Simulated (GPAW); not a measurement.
# Optical spectrum of SiC (Moissanite 3C), level by level

Settings are changed, step by step, from a base run on SiC (Moissanite 3C).

Main program and level: GPAW 26.7.0; DFT, revPBE, plane-wave PAW (GPAW data sets), scalar-relativistic, RPA, optical limit.

## (1) Set-up

The structure is cubic, space group F-43m (No. 216). Conventional cell: a = 4.358 Å, b = 4.358 Å, c = 4.358 Å, α = 90.00°, β = 90.00°, γ = 90.00°. Si has 4 C at 1.89 Å nearest. Nearest to C lie 4 Si at 1.89 Å. Farther neighbours are not listed.

## (2) Ground state

The self-consistent density comes first; it also tells whether there is a gap, which decides the occupations and the need for a Drude term.

This step: DFT, revPBE, plane-wave PAW (GPAW data sets), scalar-relativistic, ground state (GPAW 26.7.0).

gs.py reads:

```python
from ase import Atoms
from ase.dft.bandgap import bandgap
from gpaw import GPAW, PW, FermiDirac

atoms = Atoms(['Si', 'C'],
              cell=[[0.00000000, 2.17900000, 2.17900000],
                    [2.17900000, 0.00000000, 2.17900000],
                    [2.17900000, 2.17900000, 0.00000000]],
              scaled_positions=[[0.00000000, 0.00000000, 0.00000000],
                                [0.75000000, 0.75000000, 0.75000000]],
              pbc=[True, True, True])
atoms.calc = GPAW(mode=PW(500), xc='revPBE', kpts={'size': (9, 9, 9), 'gamma': True},
                  occupations=FermiDirac(0.05), maxiter=150, txt='gs.txt')
print('energy (eV)', atoms.get_potential_energy())
print('Fermi level (eV)', atoms.calc.get_fermi_level())
print('valence electrons', atoms.calc.get_number_of_electrons())
print('gap (eV)', bandgap(atoms.calc, output=None)[0])
print('direct gap (eV)', bandgap(atoms.calc, direct=True, output=None)[0])
atoms.calc.write('gs.gpw')
```

Command:

```console
$ OMP_NUM_THREADS=1 python gs.py
```

Numbers of over 12 decimals in the logs are rounded to 6 here.

What it wrote:

```text
__  _  _
 | _ |_)|_||  |
 |__||  | ||/\| - 26.7.0

Versions:
  Python: 3.12.14
  ASE:    3.29.0
  Numpy:  2.5.5
  Scipy:  1.18.1
  Libxc:  7.0.0

Input parameters:
  mode=PW(ecut=500.0),
  kpts=MonkhorstPack(size=(9, 9, 9), gamma=True),
  maxiter=150,
  occupations=Occupations(name='fermi-dirac', width=0.05, fixmagmom=False),
  xc=XC(name='revPBE')

Diagonalizing LCAO Hamiltonian
Converting LCAO to pw mode

[...]
|          6 |        15.656 |     0.000 |
|          7 |        15.656 |     0.000 |

Gap: 1.500 eV
Transition (v -> c):
  (s=0, k=0, n=3, [0.00, 0.00, 0.00]) -> (s=0, k=30, n=4, [0.44, 0.44, 0.00])
Direct/indirect transitions are different
Direct gap: 4.629 eV
Transition at: (s=0, k=30, n=3, [0.44, 0.44, 0.00])

--- standard output ---
energy (eV) -14.285964
Fermi level (eV) 9.071773
valence electrons 8.0
gap (eV) 1.500014
direct gap (eV) 4.629307
[key lines of the parts left out:]
Converged in 8 steps
Free energy:     -14.285964
dipole moment: (-8.033990, -8.033990, -8.033990)  # |e|*Ang
```

It took 3.9 s on 1 thread of Arm Neoverse V1, shared host; peak memory 0.12 GiB.

Read-outs, printed or worked out from the files:

| Quantity | Value |
| --- | --- |
| energy | -14.29 eV |
| Fermi energy | 9.072 eV |
| gap on the k-mesh | 1.500 eV |
| direct gap on the mesh | 4.629 eV |
| electrons | 8 |

There is a gap, 1.50 eV on this mesh (points off the mesh can give less), so no carriers' term is needed.

## (3) Bands for the response

At the fixed density, many empty bands are solved on the mesh of the response, since the spectrum sums over them.

This step: DFT, revPBE, plane-wave PAW (GPAW data sets), scalar-relativistic, bands at fixed density (GPAW 26.7.0).

nscf.py reads:

```python
from ase.dft.bandgap import bandgap
from gpaw import GPAW, FermiDirac

calc = GPAW('gs.gpw').fixed_density(kpts={'size': (16, 16, 16), 'gamma': True}, nbands=23, convergence={'bands': 17},
                                    occupations=FermiDirac(0.001), txt='nscf.txt')
print('gap (eV)', bandgap(calc, output=None)[0])
print('direct gap (eV)', bandgap(calc, direct=True, output=None)[0])
print('top band over the Fermi level (eV)', min(calc.get_eigenvalues(kpt=k)[16] for k in range(len(calc.get_ibz_k_points()))) - calc.get_fermi_level())
calc.write('full.gpw', mode='all')
```

Command:

```console
$ OMP_NUM_THREADS=1 python nscf.py
```

What it wrote:

```text
Diagonalizing LCAO Hamiltonian
Converting LCAO to pw mode
convergence criteria:
- Maximum integral of absolute [eigenst]ate change: 4e-08 eV^2 / valence electron
maximum number of iterations: 150

SCF iterations
|iter     |      energy | eigst |  dens |
|iter:   1||             | +2.98 |       |
|iter:   2||             | +1.20 |       |
|iter:   3||             | -1.24 |       |
|iter:   4||             | -2.98 |       |
|iter:   5||             | -5.01 |       |
|iter:   6||             | -6.61 |       |
|iter:   7||             | -7.68c|       |
SCF steps: 7
  __  _  _
 | _ |_)|_||  |
 |__||  | ||/\| - 26.7.0

Versions:
  Python: 3.12.14
  ASE:    3.29.0
  Numpy:  2.5.5
  Scipy:  1.18.1
  Libxc:  7.0.0

Input parameters:
  mode=PW(ecut=500.0),
  convergence={'bands': 17},
  gpts=array([16, 16, 16]),
  kpts=MonkhorstPack(size=(16, 16, 16), gamma=True),
  maxiter=150,
  nbands=23,
  occupations=Occupations(name='fermi-dirac', width=0.001, fixmagmom=False),
  parallel={},
  xc=XC(name='revPBE')

--- standard output ---
gap (eV) 1.353565
direct gap (eV) 4.548912
top band over the Fermi level (eV) 26.894866
```

Elapsed: 22 s, on 1 thread; peak memory 0.17 GiB.

Read-outs, printed or worked out from the files:

| Property | Result |
| --- | --- |
| gap on the k-mesh | 1.354 eV |
| direct gap on the mesh | 4.549 eV |

## (4) Dielectric function, RPA

Transitions between filled and empty bands, summed over the zone, give the optical response, so mesh, band count and broadening shape it.

The induced potential is part of this response.

This step: DFT, revPBE, plane-wave PAW (GPAW data sets), scalar-relativistic, RPA, optical limit (GPAW 26.7.0).

df.py reads:

```python
from gpaw.response.df import DielectricFunction

df = DielectricFunction('full.gpw', frequencies={'type': 'nonlinear', 'domega0': 0.03, 'omega2': 8},
                        ecut=80,
                        eta=0.15,
                        nbands=17,
                        txt='df.txt')
for direction in ['x']:
    df.get_dielectric_function(xc='RPA', direction=direction, filename=f'df_{direction}.csv')
```

Command:

```console
$ OMP_NUM_THREADS=1 python df.py
```

What it wrote:

```text
Using integrator: PointIntegrator
NonLinearFrequencyDescriptor(from 0.000 to 49.845 eV, 465 points)
Nonperiodic BCs:  [False False False]
Using integrator: PointIntegrator
NonLinearFrequencyDescriptor(from 0.000 to 49.845 eV, 465 points)
Nonperiodic BCs:  [False False False]

Calculating chi0 body with:
    Ground state adapter containing:
    Number of spins: 1
    Number of kpoints: 4096
    Number of irreducible kpoints: 145
    Number of completely occupied states: 4
    Number of partially occupied states: 4

    Linear response parametrization:
    q_c: [0.0, 0.0, 0.0]
[...]
Calculating chi0 optical extensions with:
    Ground state adapter containing:
    Number of spins: 1
    Number of kpoints: 4096
    Number of irreducible kpoints: 145
    Number of completely occupied states: 4
    Number of partially occupied states: 4

    Linear response parametrization:
    Number of frequency points: 465
    Planewave cutoff: 80.0
    Number of bands: 17
    Number of planewaves: 27
    Broadening (eta): 0.15
Integrating chi0 head and wings.

Symmetries of q_c:
    Direct symmetries (Uq -> q): 24
    Indirect symmetries (TUq -> q): 24
In total 48 allowed symmetries.

145 groups of equivalent kpoints. 96.4599609375% reduction.

Integral kind: spectral function wings
```

Elapsed: 4.8 s, on 1 thread; peak memory 0.21 GiB.

Read-outs, printed or worked out from the files:

* electronic dielectric constant ε∞, mean over x, y and z (by symmetry where fewer were run): 6.600
* main peak of Im epsilon, first axis: 6.922 eV
* centre of weight of the strongest loss peak in the window: 22.73 eV

The Im ε, E ∥ x has structure finer than the step of the table below, so its rows give means over 0.5 eV, whole bins alone (the curve runs from 0 to 26.8 eV). Peaks (eV: height): 6.93: 19.7, 8.33: 13.0.

Values under the direct gap are tails of Lorentzian lines. The Im ε, E ∥ x by photon energy; means over each step:

photon energy (eV), Im ε, E ∥ x and a bar:
```
      0.5        0.0 
      1.0        0.0 
      1.5        0.1 
      2.0        0.1 
      2.5        0.1 
      3.0        0.1 
      3.5        0.2 
      4.0        0.4 #
      4.5        1.1 ##
      5.0        2.8 #####
      5.5        5.3 #########
      6.0        8.4 ##############
      6.5       14.5 ########################
      7.0       17.8 ##############################
      7.5       10.2 #################
      8.0       10.7 ##################
      8.5       11.1 ###################
      9.0        9.0 ###############
      9.5        7.8 #############
     10.0        6.4 ###########
     10.5        4.9 ########
     11.0        3.4 ######
     11.5        3.5 ######
     12.0        3.4 ######
     12.5        2.4 ####
     13.0        2.1 ###
     13.5        1.9 ###
     14.0        1.7 ###
     14.5        1.5 ###
     15.0        1.4 ##
     15.5        1.2 ##
     16.0        1.1 ##
     16.5        0.9 #
     17.0        0.7 #
     17.5        0.6 #
     18.0        0.6 #
     18.5        0.5 #
     19.0        0.4 #
     19.5        0.4 #
     20.0        0.3 #
     20.5        0.3 
     21.0        0.3 
     21.5        0.2 
     22.0        0.2 
     22.5        0.3 
     23.0        0.3 
     23.5        0.2 
     24.0        0.3 
     24.5        0.3 
     25.0        0.2 
     25.5        0.2 
     26.0        0.2 
     26.5        0.1
```

## (5) Long-range kernel, α = 0.35 with scissors of 0.5 eV

The long-range kernel −α/q² adds an attraction of electron and hole with one typed parameter; it suits continuum excitons, not bound series.

This step: DFT, revPBE, plane-wave PAW (GPAW data sets), scalar-relativistic, linear-response TDDFT with the long-range kernel, α = 0.35, optical limit (GPAW 26.7.0).

Edit df.py of step 4 so:

```diff
@@ -6,4 +6,5 @@
                         nbands=17,
+                        eshift=0.5,
                         txt='df.txt')
 for direction in ['x']:
-    df.get_dielectric_function(xc='RPA', direction=direction, filename=f'df_{direction}.csv')
+    df.get_dielectric_function(xc='LR0.35', direction=direction, filename=f'df_{direction}.csv')
```

Command:

```console
$ OMP_NUM_THREADS=1 python df.py
```

What it wrote:

```text
Using integrator: PointIntegrator
NonLinearFrequencyDescriptor(from 0.000 to 49.845 eV, 465 points)
Nonperiodic BCs:  [False False False]
Using integrator: PointIntegrator
NonLinearFrequencyDescriptor(from 0.000 to 49.845 eV, 465 points)
Nonperiodic BCs:  [False False False]

Calculating chi0 body with:
    Ground state adapter containing:
    Number of spins: 1
    Number of kpoints: 4096
    Number of irreducible kpoints: 145
    Number of completely occupied states: 4
    Number of partially occupied states: 4

    Linear response parametrization:
    q_c: [0.0, 0.0, 0.0]
[...]
Calculating chi0 optical extensions with:
    Ground state adapter containing:
    Number of spins: 1
    Number of kpoints: 4096
    Number of irreducible kpoints: 145
    Number of completely occupied states: 4
    Number of partially occupied states: 4

    Linear response parametrization:
    Number of frequency points: 465
    Planewave cutoff: 80.0
    Number of bands: 17
    Number of planewaves: 27
    Broadening (eta): 0.15
Integrating chi0 head and wings.

Symmetries of q_c:
    Direct symmetries (Uq -> q): 24
    Indirect symmetries (TUq -> q): 24
In total 48 allowed symmetries.

145 groups of equivalent kpoints. 96.4599609375% reduction.

Integral kind: spectral function wings
```

Elapsed: 4.4 s, on 1 thread; peak memory 0.21 GiB.

Read-outs, printed or worked out from the files:

| Item | Value |
| --- | --- |
| electronic dielectric constant ε∞, mean over x, y and z (by symmetry where fewer were run) | 7.183 |
| main peak of Im epsilon, first axis | 6.961 eV |
| centre of weight of the strongest loss peak in the window | 23.17 eV |

The Im ε has structure finer than the step of the table below, so its rows give means over 0.5 eV, whole bins alone (the curve runs from 0 to 26.8 eV). Peaks (eV: height): base run 6.93: 19.7, 8.33: 13.0; long-range kernel, α = 0.35 with scissors of 0.5 eV 6.99: 25.2.

The runs together. Table of Im ε by photon energy; means over each step:

```csv
photon energy (eV),base run,"long-range kernel, α = 0.35 with scissors of 0.5 eV"
0.5,0.0155,0.0173
1.0,0.0321,0.0359
1.5,0.0512,0.0569
2.0,0.0744,0.0825
2.5,0.105,0.116
3.0,0.149,0.162
3.5,0.222,0.232
4.0,0.376,0.356
4.5,1.10,0.642
5.0,2.77,2.12
5.5,5.32,5.81
6.0,8.44,11.4
6.5,14.5,17.4
7.0,17.8,23.3
7.5,10.2,15.5
8.0,10.7,9.12
8.5,11.1,10.2
9.0,9.00,8.92
9.5,7.78,7.20
10.0,6.38,6.04
10.5,4.85,4.92
11.0,3.39,3.68
11.5,3.46,2.70
12.0,3.37,2.91
12.5,2.36,2.74
13.0,2.07,1.96
13.5,1.91,1.75
14.0,1.72,1.64
14.5,1.52,1.49
15.0,1.37,1.33
15.5,1.18,1.20
16.0,1.13,1.05
16.5,0.862,0.997
17.0,0.682,0.763
17.5,0.638,0.614
18.0,0.569,0.578
18.5,0.539,0.518
19.0,0.435,0.494
19.5,0.368,0.399
20.0,0.344,0.341
20.5,0.289,0.319
21.0,0.258,0.270
21.5,0.232,0.242
22.0,0.239,0.219
22.5,0.289,0.227
23.0,0.259,0.274
23.5,0.249,0.247
24.0,0.256,0.237
24.5,0.257,0.244
25.0,0.200,0.244
25.5,0.169,0.190
26.0,0.159,0.161
26.5,0.117,0.152
```

ε∞ goes from 6.60 to 7.18, the main peak goes from 6.92 to 6.96 eV and the centre of weight of the strongest loss peak goes from 22.7 to 23.2 eV, at about the same cost with the bands' step included (this step alone took 4.4 s, against 4.8 s). Kernel and scissors change together here, so their effects are mixed.

## (6) Tetrahedron sum

Another way to do the sum over the zone.

This step: DFT, revPBE, plane-wave PAW (GPAW data sets), scalar-relativistic, RPA, optical limit (GPAW 26.7.0).

df.py reads:

```python
from gpaw.response.df import DielectricFunction

df = DielectricFunction('full.gpw', frequencies={'type': 'nonlinear', 'domega0': 0.03, 'omega2': 8},
                        ecut=80,
                        eta=0.15,
                        nbands=17,
                        integrationmode='tetrahedron integration',
                        txt='df.txt')
for direction in ['x']:
    df.get_dielectric_function(xc='RPA', direction=direction, filename=f'df_{direction}.csv')
```

Command:

```console
$ OMP_NUM_THREADS=1 python df.py
```

What it wrote:

```text
Using integrator: TetrahedronIntegrator
NonLinearFrequencyDescriptor(from 0.000 to 49.845 eV, 465 points)
Nonperiodic BCs:  [False False False]
Using integrator: TetrahedronIntegrator
NonLinearFrequencyDescriptor(from 0.000 to 49.845 eV, 465 points)
Nonperiodic BCs:  [False False False]

Calculating chi0 body with:
    Ground state adapter containing:
    Number of spins: 1
    Number of kpoints: 4096
    Number of irreducible kpoints: 145
    Number of completely occupied states: 4
    Number of partially occupied states: 4

    Linear response parametrization:
[...]
Calculating chi0 optical extensions with:
    Ground state adapter containing:
    Number of spins: 1
    Number of kpoints: 4096
    Number of irreducible kpoints: 145
    Number of completely occupied states: 4
    Number of partially occupied states: 4

    Linear response parametrization:
    Number of frequency points: 465
    Planewave cutoff: 80.0
    Number of bands: 17
    Number of planewaves: 27
    Broadening (eta): 0.15
Integrating chi0 head and wings.

Symmetries of q_c:
    Direct symmetries (Uq -> q): 24
    Indirect symmetries (TUq -> q): 24
In total 48 allowed symmetries.

145 groups of equivalent kpoints. 96.4599609375% reduction.
```

Run time: 7.7 s. Hardware: 1 thread; peak memory 0.22 GiB.

Numbers from this step:

* electronic dielectric constant ε∞, mean over x, y and z (by symmetry where fewer were run): 6.547
* main peak of Im epsilon, first axis: 6.912 eV
* centre of weight of the strongest loss peak in the window: 22.88 eV

The tetrahedron sum gives smoother curves; where it departs from the point sum, at least one of the two isn't converged on this mesh.

(Continued in part 2 of 2.)

[Machine, clock and banner lines and Python warnings are left out of the logs.]

[Logs are printed without paths, hosts, clocks, repeated set-up lines and the standing remarks that a program may print on its own settings, such as how far it seeks lower states.]

[Hosts, paths, dates, database ids (printed as entryN), source tags and the programs' standing remarks are cut or masked in the printed files.]
